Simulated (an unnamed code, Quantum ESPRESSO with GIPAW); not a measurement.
# BaHCl: NMR parameters from first principles, part 2 of 2

Wanted: NMR shieldings and quadrupolar couplings for each site of BaHCl.

Quantum ESPRESSO with GIPAW; PBEsol.

So far. Step 3 (Magnetic response): An axis of order three or more runs through Ba, Cl and H, so two principal values coincide and the skew is ±1. In this run the largest span is that of Cl (site symmetry 4mm), with principal values 690.2, 801.5 and 801.5 ppm.

## (4) Electric field gradients

Level of this step: DFT, PBEsol, plane-wave PAW, default files, scalar-relativistic, field gradients (unnamed code).

35Cl and 137Ba have a quadrupole moment, which couples to the field gradient and broadens the lines. The gradient is a property of the ground-state density and needs no response; it is taken from a second code that counts the whole PAW charge. C_Q = eQV_zz/h, with Q = -0.08112 barn for 35Cl, 0.236 barn for 137Ba.

This step: DFT, PBEsol, plane-wave PAW, default files (PAW set soft_2), scalar-relativistic, field gradients (unnamed code), on the same atoms.

input.yaml reads:

```yaml
crystal:
  lattice:
    - [4.408, 0.0, 0.0]
    - [0.0, 4.408, 0.0]
    - [0.0, 0.0, 7.202]
  atoms:
    - { symbol: Ba, position: [0.5, 0.0, 0.7920002918] }
    - { symbol: Ba, position: [0.0, 0.5, 0.2079997082] }
    - { symbol: Cl, position: [0.5, 0.0, 0.3437897691] }
    - { symbol: Cl, position: [0.0, 0.5, 0.6562102309] }
    - { symbol: H, position: [0.5, 0.5, 0.0] }
    - { symbol: H, position: [0.0, 0.0, 0.0] }
kpoints:
  mp_grid: { grid: [5, 5, 3] }
scf:
  occupations: { method: fixed }
hamiltonian:
  xc: pbesol
  pseudopotentials: { kind: paw, frozen_core: stored }
output:
  forces: false
  stress: false
  efg:
    quadrupole_moments_barn: { Ba: 0.236, Cl: -0.08112, H: 0.00285783 }
  write_density: true
  write_potential: true
  elf: true
  volumetric_format: npy
```

Run with:

```sh
> dft run input.yaml --threads 4 --pin off --max-ram 8192MiB --backend cpu --events-out ev --progress --plain --runs-dir out
```

The log of the run:

```text
[... set-up, SCF cycles and energies left out ...]
--- PAW observables at the nuclei: V_zz in 10²¹ V/m², potentials from the cell's mean, atoms counted from 1 ---
  atom   1  Ba V_zz =    +0.296145   η = 0.0000   by run symmetry: allowed   C_q = +1.6899 MHz
  atom   2  Ba V_zz =    +0.296145   η = 0.0000   by run symmetry: allowed   C_q = +1.6899 MHz
  atom   3  Cl V_zz =    -0.872895   η = 0.0000   by run symmetry: allowed   C_q = +1.7122 MHz
  atom   4  Cl V_zz =    -0.872895   η = 0.0000   by run symmetry: allowed   C_q = +1.7122 MHz
  atom   5  H  V_zz =    +0.000750   η = 0.0000   by run symmetry: allowed   C_q = +0.0001 MHz
  atom   6  H  V_zz =    +0.000750   η = 0.0000   by run symmetry: allowed   C_q = +0.0001 MHz
--- Band table (eV; the first three rows and the last of 12) ---
  k-point 0: bands = ["-20.7946", "-20.7415", "-9.2022", "-8.8976", "-6.1466", "-5.9618", "-5.9618", "-5.8420", "-5.8098", "-5.8098", "2.1776", "2.6379", "2.6379", "2.9272", "3.1396", "3.1396", "4.1035", "4.5114", "8.7198", "9.2765", "9.7842", "9.7842", "9.9046", "10.5079"]
  k-point 1: bands = ["-20.7895", "-20.7466", "-9.2258", "-8.8939", "-6.1903", "-5.9435", "-5.9435", "-5.8290", "-5.8290", "-5.7194", "2.0664", "2.3308", "2.6191", "2.6191", "3.1587", "3.1587", "4.5329", "4.8030", "8.2827", "9.1718", "9.9724", "9.9724", "10.7443", "10.8479"]
  k-point 2: bands = ["-20.7823", "-20.7391", "-9.2044", "-8.9690", "-6.2420", "-5.9916", "-5.9274", "-5.8423", "-5.8035", "-5.7206", "2.3114", "2.3125", "2.5853", "2.6343", "2.9593", "3.0834", "4.4786", "4.5955", "9.1347", "9.2178", "9.4267", "9.5543", "10.3812", "11.0343"]
  k-point 11: bands = ["-20.7334", "-20.7293", "-9.0495", "-9.0172", "-6.3076", "-6.2466", "-6.0717", "-6.0372", "-5.9187", "-5.8815", "2.0176", "2.1997", "2.5294", "2.6472", "2.8937", "3.0551", "4.6249", "4.6510", "9.7755", "9.9424", "10.7891", "11.0348", "11.7010", "11.8306"]

[the lines on potentials at the nuclei are left out]
```

Run time: 1.2 s. Hardware: 4 threads of Arm Neoverse V1, shared host; peak memory 0.42 GiB.

Among nuclei of half-integer spin the second-order effect is largest for 35Cl on Cl (spin 3/2, C_Q 1.71 MHz): at 9.4 T it moves the centre of gravity of the MAS line by -48 ppm from δ_iso, and by a quarter of that at twice the field, by δ_Q = −(3/40)(C_Q/ν0)²(1 + η²/3)[I(I+1) − 3/4]/[I²(2I−1)²] × 10⁶ ppm with ν0 = 39.3 MHz.

## (5) NMR parameters by site

A shielding is counted from the bare nucleus and a shift from a reference compound, with the opposite sign. A fitted line does better than one reference, as its slope takes up part of the functional's error.

To turn shieldings into shifts, lines fitted to measured solids are used. 35Cl: δ = (909.6 − σ) / 1.084, zero at aqueous Cl-, fitted to 5 measured values, from AlCl3, CuCl, KCl, LiCl and NaCl, with a scatter of 4.3 ppm r.m.s., with σ taken with the shape term of a sphere (8.4 ppm here). Kinds of site that fitted badly were split off after the misses were seen, so the scatter is that of the points kept.

Covalently bonded atoms count as neighbours within 1.18 times the sum of their radii. Otherwise a cation's neighbours lie within 1.2 times its shortest bond (1.3 for large cations, each anion's radius taken off where they differ), and an anion's are the cations that count it.

| site | atom no. | atoms in cell | surroundings | bonds (Å) | δ_iso (ppm) | C_Q (MHz) | η_Q |
| --- | --- | --- | --- | --- | --- | --- | --- |
| Ba | 1 | 2 | BaCl5H4 | 2.66 to 3.27 | - | 1.69 | 0.00 |
| Cl | 3 | 2 | bound to Ba5 | 3.23 to 3.27 | 126.2 | 1.71 | 0.00 |
| H | 5 | 2 | bound to Ba4 | 2.665 | - | 0.000 | 0.00 |

Simulated spectrum: 35Cl fast MAS, 9.4 T (39.3 MHz), central transition to second order, lines broadened by 3 ppm; rigid lattice, with dipolar and J couplings and satellite transitions left out.

(δ (ppm), intensity): (125.3, 0.00), (121.1, 0.00), (117.0, 0.01), (112.8, 0.04), (109.0, 0.91), (108.3, 1.00), (104.8, 0.60), (100.7, 0.44), (96.8, 0.37), (92.7, 0.33), (88.5, 0.31), (84.7, 0.30), (80.5, 0.29), (76.4, 0.29), (72.2, 0.29), (68.4, 0.30), (64.2, 0.33), (60.0, 0.38), (56.2, 0.49), (53.0, 0.76), (52.1, 0.68), (47.9, 0.08), (44.1, 0.06), (39.9, 0.05), (35.7, 0.05), (31.6, 0.05), (27.7, 0.04), (23.6, 0.04), (19.4, 0.04), (15.6, 0.04), (11.4, 0.04), (7.3, 0.02), (3.4, 0.00), (-0.7, 0.00), (-4.9, 0.00), (-8.7, 0.00)

Most prominent maxima (ppm: height): 108.3: 1.00, 53.0: 0.76.

## (6) What the settings change

Each row names what was changed: another mesh tests the sampling of the zone; another file of one element tests how much hangs on the way the file is built; another cutoff tests the basis.

Changes of σ_iso (ppm) against the run above (PBEsol, cutoffs 55 and 330 Ry, mesh 5×5×3). A run is marked as doubtful where the f-sum miss passes 0.015 electrons, or that much for each three atoms in larger cells (with Tl, Pb, Hg, Bi or Sn a third of that, or a mesh spacing over 0.26 Å⁻¹), or where the susceptibility is unphysically large.

| run | f-sum miss | Ba | Cl | H |
| --- | --- | --- | --- | --- |
| mesh 7×7×4 | 0.0014 | +0.9 | -0.3 | +0.00 |
| mesh 3×3×2 (marked) | 0.12 | -3.7 | -12.0 | +0.03 |
| file Cl.pbesol-nl-kjpaw | 0.0065 | -0.1 | +0.3 | +0.03 |
| cutoffs 35 and 230 Ry (coarse on purpose) | 0.0041 | +0.8 | -0.3 | -0.19 |

The largest move is -12.0 ppm, on Cl, from mesh 3×3×2.

## (7) What came out

```json
{
  "35Cl shift": "126.2 ppm",
  "35Cl size of C_Q": "1.71 MHz",
  "1H shielding without shape term": "16.54 ppm",
  "137Ba shielding without shape term": "4721 ppm",
  "137Ba size of C_Q": "1.69 MHz"
}
```

In words: 35Cl has one site (bound to Ba5), with isotropic shift 126.2 ppm and C_Q 1.71 MHz. Going to mesh 7×7×4 changes no isotropic shielding by more than 0.95 ppm, so the main run is converged in that respect. A higher cutoff was not carried through on these files. The cheaper run with cutoffs 35 and 230 Ry is off by 0.30 ppm on Cl, and by 0.82 ppm at most. Spin-orbit coupling is missing, which matters for Ba; it can also move field gradients at such atoms, by some per cent and up to a factor of two. The scalar-relativistic files are used with non-relativistic response operators, which weighs most on the heavy atoms' own shieldings. Hydrogen's values are less sure: spans of ¹H carry errors of some ppm on PAW files, the bulk susceptibility matters on its narrow scale, and it is treated as a fixed classical nucleus at 0 K. This build of gipaw.x prints that it is not audited and that its numbers are no references by themselves. It also reports spline_ps as false although the input sets it; why was not traced. The field gradients use PAW files made for PBE. Without spin-orbit coupling, gradients at and beside the heavy atoms are unsure.

[Banner, clock, file and message-heading lines were taken out of the pw.x and gipaw.x logs.]

[Logs are printed without paths, hosts, clocks, repeated set-up lines and the standing remarks that a program may print on its own settings, such as how far it seeks lower states.]

[Hosts, paths, dates, database ids (printed as entryN), source tags and the programs' standing remarks are cut or masked in the printed files.]

[Where no reference line passes its bar on scatter, no shift is given, so a measured shift of this compound may stand uncompared.]

[This study's Quantum ESPRESSO runs used a patched development version (8.0dev).]
